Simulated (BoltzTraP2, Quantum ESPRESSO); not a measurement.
# Carriers in GaAs

Aim: where do the bands of GaAs have their extrema, how heavy are electrons and holes, and what Seebeck coefficient follows?

Program: Quantum ESPRESSO 7.5. Level of theory: DFT PBEsol, scalar-relativistic, plane waves, PseudoDojo norm-conserving pseudopotentials. Results are calculated unless marked as measured.

The experiments to compare with:

For GaAs, zincblende (semi-insulating GaAs(001) reference substrate with native oxide, 300 K), “Evidence of valence band perturbations in GaAsN/GaAs(001): A combined variable-angle spectroscopic ellipsometry and modulated photoreflectance investigation” (2008, arxiv:0805.2212) gives, by variable-angle spectroscopic ellipsometry, parametric critical-point fit: band gap (direct gap E0 at Gamma from ellipsometry) 1.412 ± 0.01 eV.

Most raw output is cut from this account.

## (1) The starting structure

It takes space group F-43m (No. 216, cubic). The conventional cell has a = 5.654 Å, b = 5.654 Å, c = 5.654 Å, α = 90.00°, β = 90.00°, γ = 90.00°. Ga has 4 As at 2.45 Å nearest. As has 4 Ga at 2.45 Å nearest. Farther neighbours are not listed.

## (2) A first look on a coarse mesh

A cheap first run: it tells metal from semiconductor and sets the mesh and the occupations of what follows.

Contents of probe.in:

```
&control
   calculation = 'scf'
   prefix = 'x'
   outdir = './tmp'
   pseudo_dir = './pseudo'
   tprnfor = .true.
   tstress = .true.
   verbosity = 'high'
/
&system
   ibrav = 0
   nat = 2
   ntyp = 2
   ecutwfc = 84.0
   occupations = 'smearing'
   smearing = 'gaussian'
   degauss = 0.01
/
&electrons
   conv_thr = 1.0d-07
   mixing_beta = 0.7
   electron_maxstep = 100
/
ATOMIC_SPECIES
 Ga     69.7230  Ga.upf
 As     74.9216  As.upf
CELL_PARAMETERS angstrom
     0.000000000    2.826850000    2.826850000
     2.826850000    0.000000000    2.826850000
     2.826850000    2.826850000    0.000000000
ATOMIC_POSITIONS crystal
 Ga     0.000000000   0.000000000   0.000000000
 As     0.750000000   0.750000000   0.750000000
K_POINTS automatic
 6 6 6 0 0 0
```

Launch:

```
OMP_NUM_THREADS=1 mpirun -n 8 pw.x -nk 8 -in probe.in > probe.out
```

Wall time 2.9 s (8 MPI ranks of Intel Xeon 6975P-C (Granite Rapids), shared host); peak memory 0.08 GiB; 21 s of CPU time.

This step gave:

```yaml
free_energy: -4960.8152 eV
energy_per_atom: -2480.4076 eV
volume_per_atom: 22.59 Å³
pressure: 0.253 GPa
gap_on_the_ground_state_mesh: 0.4386 eV
```

The cell starts near rest (0.3 GPa), and the mesh shows a gap of 0.44 eV.

## (3) Ground state

The self-consistent density of the unstrained cell, on which its band runs build.

scf.in, as its differences from probe.in of step 2:

```diff
@@ -7,3 +7,2 @@
    tstress = .true.
-   verbosity = 'high'
 /
@@ -14,8 +13,7 @@
    ecutwfc = 84.0
-   occupations = 'smearing'
-   smearing = 'gaussian'
-   degauss = 0.01
+   occupations = 'fixed'
+   nbnd = 16
 /
 &electrons
-   conv_thr = 1.0d-07
+   conv_thr = 1.0d-12
    mixing_beta = 0.7
@@ -34,2 +32,2 @@
 K_POINTS automatic
- 6 6 6 0 0 0
+ 12 12 12 0 0 0
```

Launch:

```
OMP_NUM_THREADS=1 mpirun -n 8 pw.x -nk 8 -in scf.in > scf.out
```

The job ended after 8.8 s (8 MPI ranks; peak memory 0.08 GiB; 68 s of CPU time).

Numbers from this step:

```
free energy                  : -4960.8415 eV
energy per atom              : -2480.4207 eV
pressure                     : 0.2800 GPa
gap on the ground-state mesh : 0.4423 eV
```

At this level the gap is 0.44 eV on the k-mesh of the self-consistent run, which can miss the band edges.

## (4) Band mesh and path

A mesh of 20×20×20 points at fixed density shows where the extrema lie and feeds the interpolation.

Contents of nscf.in:

```
&control
  verbosity = 'high'
   calculation = 'nscf'
   prefix = 'x'
   outdir = './tmp'
   pseudo_dir = './pseudo'
/
&system
  nbnd = 22
   ibrav = 0
   nat = 2
   ntyp = 2
   ecutwfc = 84.0
   occupations = 'fixed'
/
&electrons
  diago_full_acc = .true.
  diago_thr_init = 1.0d-9
   conv_thr = 1.0d-12
   mixing_beta = 0.7
   electron_maxstep = 100
/
ATOMIC_SPECIES
 Ga     69.7230  Ga.upf
 As     74.9216  As.upf
CELL_PARAMETERS angstrom
     0.000000000    2.826850000    2.826850000
     2.826850000    0.000000000    2.826850000
     2.826850000    2.826850000    0.000000000
ATOMIC_POSITIONS crystal
 Ga     0.000000000   0.000000000   0.000000000
 As     0.750000000   0.750000000   0.750000000
K_POINTS automatic
 20 20 20 0 0 0
```

Launch:

```
OMP_NUM_THREADS=1 mpirun -n 8 pw.x -nk 8 -in nscf.in > nscf.out
```

Elapsed: 16 s, on 8 MPI ranks; peak memory 0.08 GiB.

This step gave:

```yaml
gap_on_the_band_mesh: 0.4423 eV
```

## (5) Locating the extrema

An extremum need not lie on a mesh point. Small steps around each candidate give slope and curvature, and a Newton step moves towards the true extremum.

Contents of bands.in:

```
&control
  verbosity = 'high'
   calculation = 'bands'
   prefix = 'x'
   outdir = './tmp'
   pseudo_dir = './pseudo'
/
&system
  nbnd = 22
   ibrav = 0
   nat = 2
   ntyp = 2
   ecutwfc = 84.0
   occupations = 'fixed'
/
&electrons
  diago_full_acc = .true.
  diago_thr_init = 1.0d-9
   conv_thr = 1.0d-12
   mixing_beta = 0.7
   electron_maxstep = 100
/
ATOMIC_SPECIES
 Ga     69.7230  Ga.upf
 As     74.9216  As.upf
CELL_PARAMETERS angstrom
     0.000000000    2.826850000    2.826850000
     2.826850000    0.000000000    2.826850000
     2.826850000    2.826850000    0.000000000
ATOMIC_POSITIONS crystal
 Ga     0.000000000   0.000000000   0.000000000
 As     0.750000000   0.750000000   0.750000000
K_POINTS crystal
 19
   0.000000000  0.450000000  0.450000000 1
   0.000000000  0.471650635  0.471650635 1
   0.021650635  0.450000000  0.471650635 1
   0.021650635  0.471650635  0.450000000 1
   0.015309311  0.465309311  0.480618622 1
  -0.015309311  0.465309311  0.450000000 1
   0.015309311  0.480618622  0.465309311 1
  -0.015309311  0.450000000  0.465309311 1
   0.030618622  0.465309311  0.465309311 1
   0.000000000  0.434690689  0.465309311 1
   0.000000000  0.428349365  0.428349365 1
  -0.021650635  0.450000000  0.428349365 1
  -0.021650635  0.428349365  0.450000000 1
  -0.015309311  0.434690689  0.419381378 1
   0.015309311  0.434690689  0.450000000 1
  -0.015309311  0.419381378  0.434690689 1
   0.015309311  0.450000000  0.434690689 1
  -0.030618622  0.434690689  0.434690689 1
   0.000000000  0.465309311  0.434690689 1
```

Launch:

```
OMP_NUM_THREADS=1 mpirun -n 8 pw.x -nk 8 -in bands.in > bands.out
```

The job ended after 3 s (8 MPI ranks; peak memory 0.08 GiB; 21 s of CPU time).

## (6) Locating the extrema

Contents of bands.in:

```
&control
  verbosity = 'high'
   calculation = 'bands'
   prefix = 'x'
   outdir = './tmp'
   pseudo_dir = './pseudo'
/
&system
  nbnd = 22
   ibrav = 0
   nat = 2
   ntyp = 2
   ecutwfc = 84.0
   occupations = 'fixed'
/
&electrons
  diago_full_acc = .true.
  diago_thr_init = 1.0d-9
   conv_thr = 1.0d-12
   mixing_beta = 0.7
   electron_maxstep = 100
/
ATOMIC_SPECIES
 Ga     69.7230  Ga.upf
 As     74.9216  As.upf
CELL_PARAMETERS angstrom
     0.000000000    2.826850000    2.826850000
     2.826850000    0.000000000    2.826850000
     2.826850000    2.826850000    0.000000000
ATOMIC_POSITIONS crystal
 Ga     0.000000000   0.000000000   0.000000000
 As     0.750000000   0.750000000   0.750000000
K_POINTS crystal
 19
   0.000000000  0.429834326  0.429834326 1
   0.000000000  0.437051204  0.437051204 1
   0.007216878  0.429834326  0.437051204 1
   0.007216878  0.437051204  0.429834326 1
   0.005103104  0.434937430  0.440040533 1
  -0.005103104  0.434937430  0.429834326 1
   0.005103104  0.440040533  0.434937430 1
  -0.005103104  0.429834326  0.434937430 1
   0.010206207  0.434937430  0.434937430 1
   0.000000000  0.424731222  0.434937430 1
   0.000000000  0.422617448  0.422617448 1
  -0.007216878  0.429834326  0.422617448 1
  -0.007216878  0.422617448  0.429834326 1
  -0.005103104  0.424731222  0.419628119 1
   0.005103104  0.424731222  0.429834326 1
  -0.005103104  0.419628119  0.424731222 1
   0.005103104  0.429834326  0.424731222 1
  -0.010206207  0.424731222  0.424731222 1
   0.000000000  0.434937430  0.424731222 1
```

Elapsed: 2.9 s, on 8 MPI ranks; peak memory 0.08 GiB; 20 s of CPU time.

## (7) Effective masses

Central differences along 13 directions give the curvature at each extremum. Two step lengths are used, which the caption names.

Contents of bands.in:

```
&control
  verbosity = 'high'
   calculation = 'bands'
   prefix = 'x'
   outdir = './tmp'
   pseudo_dir = './pseudo'
/
&system
  nbnd = 22
   ibrav = 0
   nat = 2
   ntyp = 2
   ecutwfc = 84.0
   occupations = 'fixed'
/
&electrons
  diago_full_acc = .true.
  diago_thr_init = 1.0d-9
   conv_thr = 1.0d-12
   mixing_beta = 0.7
   electron_maxstep = 100
/
ATOMIC_SPECIES
 Ga     69.7230  Ga.upf
 As     74.9216  As.upf
CELL_PARAMETERS angstrom
     0.000000000    2.826850000    2.826850000
     2.826850000    0.000000000    2.826850000
     2.826850000    2.826850000    0.000000000
ATOMIC_POSITIONS crystal
 Ga     0.000000000   0.000000000   0.000000000
 As     0.750000000   0.750000000   0.750000000
K_POINTS crystal
 212
   0.000000000  0.000000000  0.000000000 1
   0.000000000  0.003599257  0.003599257 1
   0.003599257  0.000000000  0.003599257 1
   0.003599257  0.003599257  0.000000000 1
   0.002545059  0.002545059  0.005090118 1
  -0.002545059  0.002545059  0.000000000 1
   0.002545059  0.005090118  0.002545059 1
  -0.002545059  0.000000000  0.002545059 1
      [... 204 more points cut here ...]
```

Wall time 19 s (8 MPI ranks); peak memory 0.08 GiB; 2.5 min of CPU time.

Numbers from this step:

| Quantity | Value |
| --- | --- |
| gap | 0.4423 eV |
| least direct gap at the extrema | 0.4423 eV |

Principal masses from central differences at 0.008 and 0.03 1/Å; none where several bands meet, where no mass tensor could be fitted or where the gap at the point is too small for a parabola; 0.04 and 0.08 1/Å away from Γ, where the plane-wave count jumps with k. Band extrema:

```
      band     point  k1      k2      k3  valleys in the zone  degeneracy  E - E_VBM (eV)  direct gap there (eV)  m1 (m_e)  m2 (m_e)  m3 (m_e)  DOS mass of one valley (m_e)  conductivity mass (m_e)  non-parabolicity (1/eV)
conduction         Γ   0       0       0                    1           1          0.4423                 0.4423    0.0262    0.0262    0.0262                        0.0262                   0.0262                      2.2
conduction         L   0       0    -0.5                    4           1          0.9316                  2.075     0.102     0.102      1.55                         0.253                    0.148                     0.36
conduction  Γ-X 0.86   0  0.4303  0.4303                    6           1           1.322                  3.931     0.219     0.219       1.1                         0.375                    0.299                        -
   valence         Γ   0       0       0                    1           3               0                 0.4423         -         -         -                             -                        -                        -
```

Cartesian directions of the cell. Directional masses, by row:

```
      band     point  branch from the edge  offset from the edge (eV)  m along 100 (m_e)  m along 010 (m_e)  m along 001 (m_e)  m along 110 (m_e)  m along 101 (m_e)  m along 011 (m_e)  m along 111 (m_e)
conduction         Γ                     1                          0             0.0262             0.0262             0.0262             0.0262             0.0262             0.0262             0.0262
conduction         L                     1                          0              0.148              0.148              0.148              0.269              0.102              0.102              0.114
conduction  Γ-X 0.86                     1                          0               1.14              0.215              0.215              0.361              0.361              0.223              0.301
   valence         Γ                     1                          0              0.341              0.341              0.341               2.45               2.45               2.45              0.803
   valence         Γ                     2                          0              0.341              0.341              0.341              0.341              0.341              0.341              0.803
   valence         Γ                     3                          0             0.0261             0.0261             0.0261             0.0245             0.0245             0.0245              0.024
```

Band alignment, in eV, zero at the valence-band maximum:

```
                     energy (eV)
       conduction Γ         0.44
       conduction L         0.93
conduction Γ-X 0.86         1.32
          valence Γ         0.00
          valence Γ         0.00
          valence Γ         0.00
```

The refined gap is 0.442 eV, within a few meV of the value on the ground-state mesh. The valence top is threefold here, which spin–orbit coupling would split.

[end of part 1 of 3]

[Launcher and loader lines and one remark on files are left out of these logs.]

[Logs are printed without paths, hosts, clocks, repeated set-up lines and the standing remarks that a program may print on its own settings, such as how far it seeks lower states.]

[Hosts, paths, dates, database ids (printed as entryN), source tags and the programs' standing remarks are cut or masked in the printed files.]
